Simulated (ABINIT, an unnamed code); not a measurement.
# ZnCl2 (P4_2/nmc): G0W0 with ABINIT, start to end, part 2 of 3

How does a plane-wave GW calculation on ZnCl2 (P4_2/nmc) run from the first input to the gap?

ABINIT 10.8.3; LDA and many-body steps on it, plane waves. Known limits of the many-body steps: not at the basis limit; d shell near the gap, gap tends to lie low; coarse k mesh.

So far. Step 2 (Ground state): The gap is direct, at Γ.

The database entry behind the starting cell has ideal inner coordinates that were not refined, so it need not match the best structure at ambient conditions.

## 3. Bands along the symmetry lines

Level of this step: DFT, LDA, plane waves, norm-conserving pseudopotentials (ABINIT).

Levels along a band path, at the cheap level, show where the edges lie and whether the meshes to come will hold them.

File run.abi:

```
acell 3*1.0 Angstrom
rprim 
  3.700000000000 0.000000000000 0.000000000000
  0.000000000000 3.700000000000 0.000000000000
  0.000000000000 0.000000000000 10.670000000000
ntypat 2
znucl 30 17
natom 6
typat 1 1 2 2 2 2
xred 
  0.000000000000 0.000000000000 0.000000000000
  0.500000000000 0.500000000000 0.500000000000
  0.000000000000 0.500000000000 0.125000000000
  0.000000000000 0.500000000000 0.625000000000
  0.500000000000 0.000000000000 0.375000000000
  0.500000000000 0.000000000000 0.875000000000
pp_dirpath "pseudos"
pseudos "Zn.upf, Cl.upf"
ecut 30
iscf -2
irdden 1
kptopt 0
nkpt 75
kpt 
  0.00000000 0.00000000 0.00000000
  0.00000000 0.06250000 0.00000000
  0.00000000 0.12500000 0.00000000
  0.00000000 0.18750000 0.00000000
  0.00000000 0.25000000 0.00000000
  0.00000000 0.31250000 0.00000000
  0.00000000 0.37500000 0.00000000
  0.00000000 0.43750000 0.00000000
  0.00000000 0.50000000 0.00000000
  0.06250000 0.50000000 0.00000000
  0.12500000 0.50000000 0.00000000
  0.18750000 0.50000000 0.00000000
  0.25000000 0.50000000 0.00000000
  0.31250000 0.50000000 0.00000000
  0.37500000 0.50000000 0.00000000
  0.43750000 0.50000000 0.00000000
  0.50000000 0.50000000 0.00000000
  0.43750000 0.43750000 0.00000000
  0.37500000 0.37500000 0.00000000
  0.31250000 0.31250000 0.00000000
  0.25000000 0.25000000 0.00000000
  0.18750000 0.18750000 0.00000000
  0.12500000 0.12500000 0.00000000
  0.06250000 0.06250000 0.00000000
  0.00000000 0.00000000 0.00000000
  0.00000000 0.00000000 0.06250000
  0.00000000 0.00000000 0.12500000
  0.00000000 0.00000000 0.18750000
  0.00000000 0.00000000 0.25000000
  0.00000000 0.00000000 0.31250000
  0.00000000 0.00000000 0.37500000
  0.00000000 0.00000000 0.43750000
  0.00000000 0.00000000 0.50000000
  0.00000000 0.06250000 0.50000000
  0.00000000 0.12500000 0.50000000
  0.00000000 0.18750000 0.50000000
  0.00000000 0.25000000 0.50000000
  0.00000000 0.31250000 0.50000000
  0.00000000 0.37500000 0.50000000
  0.00000000 0.43750000 0.50000000
  0.00000000 0.50000000 0.50000000
  0.06250000 0.50000000 0.50000000
  0.12500000 0.50000000 0.50000000
  0.18750000 0.50000000 0.50000000
  0.25000000 0.50000000 0.50000000
  0.31250000 0.50000000 0.50000000
  0.37500000 0.50000000 0.50000000
  0.43750000 0.50000000 0.50000000
  0.50000000 0.50000000 0.50000000
  0.43750000 0.43750000 0.50000000
  0.37500000 0.37500000 0.50000000
  0.31250000 0.31250000 0.50000000
  0.25000000 0.25000000 0.50000000
  0.18750000 0.18750000 0.50000000
  0.12500000 0.12500000 0.50000000
  0.06250000 0.06250000 0.50000000
  0.00000000 0.00000000 0.50000000
  0.00000000 0.50000000 0.00000000
  0.00000000 0.50000000 0.06250000
  0.00000000 0.50000000 0.12500000
  0.00000000 0.50000000 0.18750000
  0.00000000 0.50000000 0.25000000
  0.00000000 0.50000000 0.31250000
  0.00000000 0.50000000 0.37500000
  0.00000000 0.50000000 0.43750000
  0.00000000 0.50000000 0.50000000
  0.50000000 0.50000000 0.00000000
  0.50000000 0.50000000 0.06250000
  0.50000000 0.50000000 0.12500000
  0.50000000 0.50000000 0.18750000
  0.50000000 0.50000000 0.25000000
  0.50000000 0.50000000 0.31250000
  0.50000000 0.50000000 0.37500000
  0.50000000 0.50000000 0.43750000
  0.50000000 0.50000000 0.50000000
istwfk *1
nband 41
nbdbuf 2
tolwfr 1e-08
nstep 40
prtwf 0
prtvol 0
indata_prefix "in"
outdata_prefix "out"
tmpdata_prefix "tmp"
```

Command:

```sh
$ OMP_NUM_THREADS=1 mpirun -n 4 abinit run.abi > log
```

Numbers of over 12 decimals in the logs are rounded to 6 here.

Log:

```text
.Version 10.8.3 of ABINIT. v10.8.2 released Aug 2026.

 Symmetries : space group P4_2/n m c (#137); Bravais tP (primitive tetrag.)
[... echo of the input left out ...]
== DATASET  1 ==================================================================
-   mpi_nproc: 4, omp_nthreads: 1 (-1 if OMP is not activated)

--- !DatasetInfo
iteration_state: {dtset: 1, }
dimensions: {natom: 6, nkpt: 75, mband: 41, nsppol: 1, nspinor: 1, nspden: 1, mpw: 7786, }
cutoff_energies: {ecut:  30.0, pawecutdg:  -1.0, }
electrons: {nelect:   6.80000000E+01, charge:   0.00000000E+00, occopt:   1.00000000E+00, tsmear:   1.00000000E-02, }

 Real(R)+Recip(G) space primitive vectors, cartesian coordinates (Bohr,Bohr^-1):
 R(1)=  6.9919867  0.0000000  0.0000000  G(1)=  0.1430209  0.0000000  0.0000000
 R(2)=  0.0000000  6.9919867  0.0000000  G(2)=  0.0000000  0.1430209  0.0000000
 R(3)=  0.0000000  0.0000000 20.1633778  G(3)=  0.0000000  0.0000000  0.0495949
 Unit cell volume ucvol=  9.8574474E+02 bohr^3
 Angles (23,13,12)=  9.00000000E+01  9.00000000E+01  9.00000000E+01 degrees

 getcut: wavevector=  0.0000  0.0000  0.0000  ngfft=  36  36 100
         ecut(hartree)=     30.000   => boxcut(ratio)=   2.01146

--- Pseudopotential description ------------------------------------------------
- Zn Generated using ONCVPSP code by D. R. Hamann
- 30.00000  20.00000  180309                  znucl, zion, pspdat
12 -1012 2 -1 1296                            pspcod,pspxc,lmax,lloc,mmax
     nproj     2     2     2
  pspatm : epsatm=   26.73031766
         --- l  ekb(1:nproj) -->
             0    2.816464   -1.526266
             1   -4.652122   -1.331242
             2   -6.981448   -2.558296
 pspatm: atomic psp has been read  and splines computed

- Cl Generated using ONCVPSP code by D. R. Hamann
- 17.00000   7.00000  180309                  znucl, zion, pspdat
12 -1012 2 -1 1016                            pspcod,pspxc,lmax,lloc,mmax
     nproj     2     2     2
  pspatm : epsatm=    8.88507506
         --- l  ekb(1:nproj) -->
[...]
pspatm: atomic psp has been read  and splines computed

--------------------------------------------------------------------------------

================================================================================
 prteigrs : about to open file out_EIG
 Non-SCF case, kpt    1 (  0.00000  0.00000  0.00000), residuals and eigenvalues=
  6.14E-09  4.34E-09  7.26E-09  4.03E-09  1.45E-09  4.40E-09  3.04E-09  5.25E-09
  6.24E-09  5.33E-09  9.06E-09  3.17E-09  2.68E-09  7.70E-09  2.71E-09  6.86E-09
  4.61E-09  3.68E-09  6.90E-09  5.32E-09  8.95E-09  2.22E-09  9.83E-09  2.47E-09
[...]
7.37E-06
 -4.5417E+00 -4.5417E+00 -2.8685E+00 -2.8685E+00 -2.8677E+00 -2.8677E+00
 -2.8676E+00 -2.8676E+00 -5.1680E-01 -5.0914E-01 -4.9835E-01 -4.8963E-01
 -2.0503E-01 -2.0503E-01 -2.0436E-01 -2.0436E-01 -1.9914E-01 -1.9689E-01
[...]
-9.3696E-02 -9.3696E-02 -6.2942E-02 -6.2942E-02 -6.2942E-02 -6.2942E-02
 -5.6434E-02 -5.6434E-02 -4.3329E-02 -4.3329E-02  2.2415E-01  2.2415E-01
  2.3967E-01  2.3967E-01  2.3967E-01  2.3967E-01  3.3902E-01

--- !ResultsGS
iteration_state: {dtset: 1, }
comment   : Summary of ground state results
lattice_vectors:
- [  6.9919867,   0.0000000,   0.0000000, ]
- [  0.0000000,   6.9919867,   0.0000000, ]
- [  0.0000000,   0.0000000,  20.1633778, ]
lattice_lengths: [   6.99199,    6.99199,   20.16338, ]
lattice_angles: [ 90.000,  90.000,  90.000, ] # degrees, (23, 13, 12)
lattice_volume:   9.8574474E+02
convergence: {deltae:  0.000E+00, res2:  0.000E+00, residm:  9.982E-09, diffor:  0.000E+00, }
etotal    :  -4.83615565E+02
entropy   :   0.00000000E+00
fermie    :  -1.48995630E-03
cartesian_stress_tensor: null
pressure_GPa: null
xred      :
- [  0.0000E+00,   0.0000E+00,   0.0000E+00, Zn]
- [  5.0000E-01,   5.0000E-01,   5.0000E-01, Zn]
- [  0.0000E+00,   5.0000E-01,   1.2500E-01, Cl]
- [  0.0000E+00,   5.0000E-01,   6.2500E-01, Cl]
- [  5.0000E-01,   0.0000E+00,   3.7500E-01, Cl]
- [  5.0000E-01,   0.0000E+00,   8.7500E-01, Cl]
cartesian_forces: null
force_length_stats: {min: null, max: null, mean: null, }

 Integrated electronic density in atomic spheres:
 ------------------------------------------------
 Atom  Sphere_radius  Integrated_density
[...]
================================================================================

 ----iterations are completed or convergence reached----

 Mean square residual over all n,k,spin=   52.684E-10; max=  99.818E-10
 reduced coordinates (array xred) for    6 atoms
[...]
0.500000000000      0.000000000000      0.375000000000
       0.500000000000      0.000000000000      0.875000000000

 cartesian coordinates (angstrom) at end:
    1      0.000000     0.000000     0.000000
    2      1.850000     1.850000     5.335000
    3      0.000000     1.850000     1.333750
    4      0.000000     1.850000     6.668750
    5      1.850000     0.000000     4.001250
    6      1.850000     0.000000     9.336250
 length scales=  1.889726125908  1.889726125908  1.889726125908 bohr
              =  1.000000000000  1.000000000000  1.000000000000 angstroms
 prteigrs : about to open file out_EIG
 Eigenvalues (hartree) for nkpt=  75  k points:
 kpt#   1, nband= 41, wtk=  1.00000, kpt=  0.0000  0.0000  0.0000 (reduced coord)
[...]
kpt#   2, nband= 41, wtk=  1.00000, kpt=  0.0000  0.0625  0.0000 (reduced coord)
[...]
kpt#   3, nband= 41, wtk=  1.00000, kpt=  0.0000  0.1250  0.0000 (reduced coord)
[...]
kpt#  74, nband= 41, wtk=  1.00000, kpt=  0.5000  0.5000  0.4375 (reduced coord)
[...]
0.33939
 kpt#  75, nband= 41, wtk=  1.00000, kpt=  0.5000  0.5000  0.5000 (reduced coord)
[...]
-0.09370   -0.09370   -0.06294   -0.06294   -0.06294   -0.06294   -0.05643   -0.05643
  -0.04333   -0.04333    0.22415    0.22415    0.23967    0.23967    0.23967    0.23967
   0.33902

== END DATASET(S) ==============================================================
================================================================================

 -outvars: echo values of variables after computation  --------
            nband          41
             nkpt          75
          spgroup         137
 [... the other variables as echoed above ...]

 Calculation completed.
```

Hardware: 4 MPI ranks of Intel Xeon Platinum 8259CL at 2.50GHz (Skylake/Cascade Lake), shared host.

Numbers from this step:

- gap: 3.511 eV
- k of the valence top: 0, 0, 0
- k of the conduction bottom: 0, 0, 0
- least direct gap: 3.511 eV

The gap is 3.511 eV, as in the run before at this level.

The electronic bands at the labelled points (eV, zero at the top of the highest filled band):

| point | band 31 | band 32 | band 33 | band 34 | band 35 | band 36 | band 37 | band 38 |
| --- | --- | --- | --- | --- | --- | --- | --- | --- |
| Γ | -0.32 | -0.13 | 0.00 | 0.00 | 3.51 | 4.82 | 5.48 | 5.92 |
| halfway | -0.54 | -0.52 | -0.27 | -0.05 | 4.61 | 5.04 | 6.90 | 7.04 |
| X | -0.57 | -0.57 | -0.18 | -0.18 | 4.99 | 4.99 | 7.97 | 7.97 |
| halfway | -0.90 | -0.90 | -0.73 | -0.73 | 5.99 | 5.99 | 7.00 | 7.00 |
| M | -1.55 | -1.55 | -1.08 | -1.08 | 6.00 | 6.00 | 6.09 | 6.09 |
| halfway | -1.03 | -0.70 | -0.49 | -0.35 | 5.66 | 5.79 | 7.53 | 7.67 |
| Γ | -0.32 | -0.13 | 0.00 | 0.00 | 3.51 | 4.82 | 5.48 | 5.92 |
| halfway | -0.28 | -0.28 | -0.03 | -0.03 | 3.71 | 4.62 | 5.55 | 5.86 |
| Z | -0.22 | -0.22 | -0.07 | -0.07 | 4.16 | 4.16 | 5.70 | 5.70 |
| halfway | -0.44 | -0.24 | -0.23 | -0.08 | 4.56 | 5.04 | 6.89 | 7.21 |
| R | -0.83 | -0.83 | -0.19 | -0.19 | 5.05 | 5.05 | 7.75 | 7.75 |
| halfway | -1.01 | -1.01 | -0.69 | -0.69 | 5.94 | 5.94 | 7.07 | 7.07 |
| A | -1.50 | -1.50 | -1.14 | -1.14 | 6.14 | 6.14 | 6.56 | 6.56 |
| halfway | -0.75 | -0.75 | -0.45 | -0.45 | 5.76 | 5.76 | 7.60 | 7.60 |
| Z | -0.22 | -0.22 | -0.07 | -0.07 | 4.16 | 4.16 | 5.70 | 5.70 |
| jump to X | -0.57 | -0.57 | -0.18 | -0.18 | 4.99 | 4.99 | 7.97 | 7.97 |
| halfway | -0.66 | -0.66 | -0.18 | -0.18 | 5.02 | 5.02 | 7.85 | 7.85 |
| R | -0.83 | -0.83 | -0.19 | -0.19 | 5.05 | 5.05 | 7.75 | 7.75 |
| jump to M | -1.55 | -1.55 | -1.08 | -1.08 | 6.00 | 6.00 | 6.09 | 6.09 |
| halfway | -1.53 | -1.53 | -1.11 | -1.11 | 6.11 | 6.11 | 6.15 | 6.15 |
| A | -1.50 | -1.50 | -1.14 | -1.14 | 6.14 | 6.14 | 6.56 | 6.56 |

## 4. Empty states on the mesh, 4×4×1 mesh, 516 bands

The sums over transitions need many empty states on a uniform mesh; this step solves for them.

File run.abi:

```
acell 3*1.0 Angstrom
rprim 
  3.700000000000 0.000000000000 0.000000000000
  0.000000000000 3.700000000000 0.000000000000
  0.000000000000 0.000000000000 10.670000000000
ntypat 2
znucl 30 17
natom 6
typat 1 1 2 2 2 2
xred 
  0.000000000000 0.000000000000 0.000000000000
  0.500000000000 0.500000000000 0.500000000000
  0.000000000000 0.500000000000 0.125000000000
  0.000000000000 0.500000000000 0.625000000000
  0.500000000000 0.000000000000 0.375000000000
  0.500000000000 0.000000000000 0.875000000000
pp_dirpath "pseudos"
pseudos "Zn.upf, Cl.upf"
ecut 30
ngkpt 4 4 1
nshiftk 1
shiftk 0 0 0
kptopt 1
chksymbreak 0
iscf -2
irdden 1
istwfk *1
nband 516
nbdbuf 46
tolwfr 1e-09
nstep 60
prtvol 0
indata_prefix "in"
outdata_prefix "out"
tmpdata_prefix "tmp"
```

Log:

```text
.Version 10.8.3 of ABINIT. v10.8.2 released Aug 2026.

 Symmetries : space group P4_2/n m c (#137); Bravais tP (primitive tetrag.)
[... echo of the input left out ...]
== DATASET  1 ==================================================================
-   mpi_nproc: 4, omp_nthreads: 1 (-1 if OMP is not activated)

--- !DatasetInfo
iteration_state: {dtset: 1, }
dimensions: {natom: 6, nkpt: 6, mband: 516, nsppol: 1, nspinor: 1, nspden: 1, mpw: 7785, }
cutoff_energies: {ecut:  30.0, pawecutdg:  -1.0, }
electrons: {nelect:   6.80000000E+01, charge:   0.00000000E+00, occopt:   1.00000000E+00, tsmear:   1.00000000E-02, }

 Real(R)+Recip(G) space primitive vectors, cartesian coordinates (Bohr,Bohr^-1):
 R(1)=  6.9919867  0.0000000  0.0000000  G(1)=  0.1430209  0.0000000  0.0000000
 R(2)=  0.0000000  6.9919867  0.0000000  G(2)=  0.0000000  0.1430209  0.0000000
 R(3)=  0.0000000  0.0000000 20.1633778  G(3)=  0.0000000  0.0000000  0.0495949
 Unit cell volume ucvol=  9.8574474E+02 bohr^3
 Angles (23,13,12)=  9.00000000E+01  9.00000000E+01  9.00000000E+01 degrees

 getcut: wavevector=  0.0000  0.0000  0.0000  ngfft=  36  36 100
         ecut(hartree)=     30.000   => boxcut(ratio)=   2.01146

--- Pseudopotential description ------------------------------------------------
- Zn Generated using ONCVPSP code by D. R. Hamann
- 30.00000  20.00000  180309                  znucl, zion, pspdat
12 -1012 2 -1 1296                            pspcod,pspxc,lmax,lloc,mmax
     nproj     2     2     2
  pspatm : epsatm=   26.73031766
         --- l  ekb(1:nproj) -->
             0    2.816464   -1.526266
             1   -4.652122   -1.331242
             2   -6.981448   -2.558296
 pspatm: atomic psp has been read  and splines computed

- Cl Generated using ONCVPSP code by D. R. Hamann
- 17.00000   7.00000  180309                  znucl, zion, pspdat
12 -1012 2 -1 1016                            pspcod,pspxc,lmax,lloc,mmax
     nproj     2     2     2
  pspatm : epsatm=    8.88507506
         --- l  ekb(1:nproj) -->
[...]
pspatm: atomic psp has been read  and splines computed

--------------------------------------------------------------------------------

================================================================================
 prteigrs : about to open file out_EIG
 Non-SCF case, kpt    1 (  0.00000  0.00000  0.00000), residuals and eigenvalues=
  5.17E-10  3.22E-10  3.59E-10  2.33E-10  2.78E-10  2.87E-10  2.31E-10  2.58E-10
  2.85E-11  9.16E-10  3.01E-11  3.28E-11  1.10E-10  1.52E-10  1.02E-10  1.51E-10
  8.63E-11  8.28E-11  1.09E-10  7.63E-11  4.35E-11  5.39E-11  8.29E-11  6.85E-11
[...]
1.33E-03  9.24E-04  7.24E-04  1.09E-03
 -4.5417E+00 -4.5417E+00 -2.8685E+00 -2.8685E+00 -2.8677E+00 -2.8677E+00
 -2.8676E+00 -2.8676E+00 -5.1680E-01 -5.0914E-01 -4.9835E-01 -4.8963E-01
 -2.0503E-01 -2.0503E-01 -2.0436E-01 -2.0436E-01 -1.9914E-01 -1.9689E-01
[...]
4.4111E+00  4.4111E+00  4.4150E+00  4.4657E+00  4.4720E+00  4.4791E+00
  4.4827E+00  4.4855E+00  4.4879E+00  4.5031E+00  4.5183E+00  4.5206E+00
 prteigrs : prtvol=0 or 1, do not print more k-points.

--- !ResultsGS
iteration_state: {dtset: 1, }
comment   : Summary of ground state results
lattice_vectors:
- [  6.9919867,   0.0000000,   0.0000000, ]
- [  0.0000000,   6.9919867,   0.0000000, ]
- [  0.0000000,   0.0000000,  20.1633778, ]
lattice_lengths: [   6.99199,    6.99199,   20.16338, ]
lattice_angles: [ 90.000,  90.000,  90.000, ] # degrees, (23, 13, 12)
lattice_volume:   9.8574474E+02
convergence: {deltae:  0.000E+00, res2:  0.000E+00, residm:  9.928E-10, diffor:  0.000E+00, }
etotal    :  -4.83615565E+02
entropy   :   0.00000000E+00
fermie    :  -1.48995630E-03
cartesian_stress_tensor: null
pressure_GPa: null
xred      :
- [  0.0000E+00,   0.0000E+00,   0.0000E+00, Zn]
- [  5.0000E-01,   5.0000E-01,   5.0000E-01, Zn]
- [  0.0000E+00,   5.0000E-01,   1.2500E-01, Cl]
- [  0.0000E+00,   5.0000E-01,   6.2500E-01, Cl]
- [  5.0000E-01,   0.0000E+00,   3.7500E-01, Cl]
- [  5.0000E-01,   0.0000E+00,   8.7500E-01, Cl]
cartesian_forces: null
force_length_stats: {min: null, max: null, mean: null, }

 Integrated electronic density in atomic spheres:
 ------------------------------------------------
 Atom  Sphere_radius  Integrated_density
[...]
================================================================================

 ----iterations are completed or convergence reached----

 Mean square residual over all n,k,spin=   26.351E-11; max=  99.277E-11
 reduced coordinates (array xred) for    6 atoms
[...]
0.500000000000      0.000000000000      0.375000000000
       0.500000000000      0.000000000000      0.875000000000

 cartesian coordinates (angstrom) at end:
    1      0.000000     0.000000     0.000000
    2      1.850000     1.850000     5.335000
[...]
6      1.850000     0.000000     9.336250
 length scales=  1.889726125908  1.889726125908  1.889726125908 bohr
              =  1.000000000000  1.000000000000  1.000000000000 angstroms
 prteigrs : about to open file out_EIG
 Eigenvalues (hartree) for nkpt=   6  k points:
 kpt#   1, nband=516, wtk=  0.06250, kpt=  0.0000  0.0000  0.0000 (reduced coord)
[...]
4.31269    4.32118    4.32446    4.32446    4.32611    4.35697    4.37161    4.40246
   4.41108    4.41108    4.41498    4.46569    4.47196    4.47913    4.48273    4.48549
   4.48789    4.50314    4.51827    4.52059
 prteigrs : prtvol=0 or 1, do not print more k-points.

== END DATASET(S) ==============================================================
================================================================================

 -outvars: echo values of variables after computation  --------
            nband         516
             nkpt           6
          spgroup         137
 [... the other variables as echoed above ...]

 Calculation completed.
```

Numbers from this step:

```yaml
gap: 3.511 eV
k_of_the_valence_top: 0, 0, 0
k_of_the_conduction_bottom: 0, 0, 0
least_direct_gap: 3.511 eV
k_points_computed: 6
lowest_point_of_the_top_converged_band_above_the_valence_top: 114.1518 eV
```

On this mesh the gap is 3.511 eV.

(Part 2 of 3 ends here.)

[Paths, hosts, dates, memory and timing lines, banners, echoed tables and standing remarks are left out of the program output.]

[Logs are printed without paths, hosts, clocks, repeated set-up lines and the standing remarks that a program may print on its own settings, such as how far it seeks lower states.]

[Runs of the session that timed out or met a known fault of the program may be left out.]

[Hosts, paths, dates, database ids (printed as entryN), source tags and the programs' standing remarks are cut or masked in the printed files.]

[G0W0 gaps are taken among the corrected bands and points alone; a level outside them can change the order at an edge.]

[Where the unnamed code stands beside ABINIT at settings called matched, ABINIT's density can come from a denser mesh and the files from another edition; pairs whose starting gaps differed by over 0.03 eV were left out, so agreement reads better than it is.]
